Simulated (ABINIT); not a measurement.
A series of runs on AlP (P6_3mc).

```xyz
4
Lattice="3.8635 0.0000 0.0000 -1.9317 3.3459 0.0000 0.0000 0.0000 6.3414" Properties=species:S:1:pos:R:3 pbc="T T T"
Al    0.0000    2.2306    0.0004
Al    1.9317    1.1153    3.1712
P     0.0000    2.2306    2.3776
P     1.9317    1.1153    5.5483
```

The cell and positions are those that the Materials Project relaxed with its own functionals (PBE, PBE+U or r2SCAN), kept fixed. This is not the form that AlP usually takes at ambient conditions.

G0W0 on LDA (3×3×2 mesh, Godby-Needs plasmon pole), bands and screening cutoff raised together. Program: ABINIT 10.8.3.

| run | 1000 / bands | G0W0 gap (eV) |
| --- | --- | --- |
| 975 bands, screening to 359.2 eV | 1.026 | 3.099 |
| 420 bands, screening to 203.5 eV | 2.381 | 3.064 |
| 268 bands, screening to 149.7 eV | 3.731 | 3.022 |

Fit the values against 1000 / bands by a straight line and predict the withheld run, 636 bands, screening to 269.4 eV (1000 / bands = 1.572). How good is the prediction?

Least squares: the means are x = 2.379 and y = 3.062 eV; Σ(x − x̄)(y − ȳ) = -0.1042 and Σ(x − x̄)² = 3.66, so the slope is -0.02846.

G0W0: 3.129 −0.0285 x eV, with an r.m.s. residual of 0.002 eV. It predicts 3.085 eV; the run gave 3.085 eV, a miss of +0.000 eV, 0 % of the range of the series. The prediction is good.

The intercept estimates the gap at the basis limit on this mesh.

Limits: not at the basis limit; coarse k mesh.

Measured cost of this study's runs, whether or not they are used above (ABINIT, LDA, AlP, 4 atoms, cutoff 18 Ha), all on 4 MPI ranks of Arm Neoverse V1, shared host:

| run | k-mesh | bands | screening cutoff | frequencies | wall time |
| --- | --- | --- | --- | --- | --- |
| SCF | 6×6×4 | – | – | – | 7.7 s |
| states at fixed density | 3×3×2 | 2097 | – | – | 25 s |
| screening | 3×3×2 | 268 | 5.5 Ha | plasmon pole | 19 s |
| G0W0 self-energy | 3×3×2 | 268 | 5.5 Ha | plasmon pole | 41 s |
| screening | 3×3×2 | 420 | 7.5 Ha | plasmon pole | 48 s |
| G0W0 self-energy | 3×3×2 | 420 | 7.5 Ha | plasmon pole | 2.6 min |
| screening | 3×3×2 | 636 | 9.9 Ha | plasmon pole | 2.4 min |
| G0W0 self-energy | 3×3×2 | 636 | 9.9 Ha | plasmon pole | 8.4 min |
| screening | 3×3×2 | 975 | 13.2 Ha | plasmon pole | 8.4 min |
| G0W0 self-energy | 3×3×2 | 975 | 13.2 Ha | plasmon pole | 32 min |

Each time is that of one step. Some steps read the files of earlier runs, which need not all be listed here.

[Paths, hosts, dates, memory and timing lines, banners, echoed tables and standing remarks are left out of the program output.]

[Logs are printed without paths, hosts, clocks, repeated set-up lines and the standing remarks that a program may print on its own settings, such as how far it seeks lower states.]

[Runs of the session that timed out or met a known fault of the program may be left out.]

[Hosts, paths, dates, database ids (printed as entryN), source tags and the programs' standing remarks are cut or masked in the printed files.]

[G0W0 gaps are taken among the corrected bands and points alone; a level outside them can change the order at an edge.]

[Where the unnamed code stands beside ABINIT at settings called matched, ABINIT's density can come from a denser mesh and the files from another edition; pairs whose starting gaps differed by over 0.03 eV were left out, so agreement reads better than it is.]
